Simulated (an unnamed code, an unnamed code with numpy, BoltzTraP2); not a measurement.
## GeI2: |S| of holes against n = N_ionised, fitted and tested on a withheld row

The database entry behind the starting cell has ideal inner coordinates that were not refined, so it need not match the best structure at ambient conditions.

System: GeI2, 1 Ge and 2 I in the cell, space group P-3m1. Cell as run: a = 4.195, b = 4.195, c = 6.908 Å, angles 90.0, 90.0, 120.0°, 3 atoms. From the study “What limits the mobility in GeI2”.

Method: DFT PBEsol, scalar-relativistic, plane waves, PAW (unnamed code). Settings shared by all rows: cutoff 420 eV. The relaxation-time mobilities include in-scattering, computed again from the inputs after a first pass without it. The continuum model cannot tell whether a carrier traps itself on a few atoms, as holes do in many halides and oxides. Two models stand side by side: the polaron model dresses the carrier and counts polar modes alone, while the relaxation-time model keeps the bare mass and adds acoustic and impurity scattering, so their mobilities need not agree. Hellwarth's formula also reads low where kT is well under the phonon energy, by about 3kT/2ħω. These are closed-form models on parabolic, isotropic bands, good for trends.

Parabolic valleys; elastic rates added, polar scattering with in-scattering (Rode's ladder).

The table, with one value held back:

```csv
n = N_ionised (cm⁻³),|S| of holes (μV/K)
1.000e15,1285
1.000e16,?
1.000e17,888
1.000e18,691
1.000e19,497
1.000e20,304
```

Q: What |S| of holes should the row at n = N_ionised = 1.000e16 cm⁻³ hold? Fit a suitable law to the other rows.

**Law.** For a non-degenerate semiconductor the Seebeck coefficient moves by (k/e) ln 10 = 198 μV/K for each decade of carriers, a straight line in log10 n. Only rows with |S| over 200 μV/K (a picked bound, near the onset of degeneracy) and past any maximum of |S| are used. In symbols, S = c0 + c1 log10 n, with |S| of holes in μV/K.

**Fit.** Least squares on 5 rows: the means are 17.8 for log10 n and 733 for the value; the sums about the means are Sxx = 14.8 and Sxy = -2905. So c1 = Sxy/Sxx = -196.28 and c0 = 733 − c1 × 17.8 = 4226.85.

```csv
n = N_ionised (cm⁻³),log10 n,computed,fit,computed − fit
1.000e15,15,1285,1282.7,2.3
1.000e17,17,888,890.1,-2.1
1.000e18,18,691,693.8,-2.8
1.000e19,19,497,497.5,-0.5
1.000e20,20,304,301.3,2.7
```

The slope is -196 μV/K a decade, 99 % of the non-degenerate 198.

**Prediction.** At n = N_ionised = 1.000e16 cm⁻³, log10 n = 16, so the law predicts 1086.4 μV/K. The computed value is 1086 μV/K, within one unit of its last digit of the prediction. The row lies between fitted rows, so this is an interpolation. The miss is of the size of the rounding of the printed values.

Wall times in the study that this comes from, which may hold more runs than are used here (PBEsol, GeI2, 3 atoms), all on 2 threads of Arm Neoverse V2, shared host:

| program | run | k-mesh | cutoff | dense mesh | runs | wall time |
| --- | --- | --- | --- | --- | --- | --- |
| unnamed code | SCF | 6×6×4 | 420 eV | – | 2 | 2 to 2.2 s each |
| unnamed code | cell relaxation | 9×9×4 | 420 eV | – | 2 | 18 to 19 s each |
| unnamed code | SCF, dense-mesh levels and bands, from a saved state | 9×9×4 | 420 eV | 18×18×8 | 1 | 21 s |
| unnamed code | SCF and states at listed k-points, from a saved state | 9×9×4 | 420 eV | – | 3 | 4.5 to 16 s each |
| BoltzTraP2 | BoltzTraP2 interpolation and integration | – | – | 18×18×8 | 1 | 3.7 s |
| unnamed code | relaxation of atoms and states at listed k-points | 6×6×4 | 420 eV | – | 6 | 8.6 to 16 s each |
| unnamed code | DFPT phonons | 9×9×4 | 420 eV | – | 1 | 3.7 min |

[Launcher and loader lines and one remark on files are left out of these logs.]

[Logs are printed without paths, hosts, clocks, repeated set-up lines and the standing remarks that a program may print on its own settings, such as how far it seeks lower states.]

[Hosts, paths, dates, database ids (printed as entryN), source tags and the programs' standing remarks are cut or masked in the printed files.]
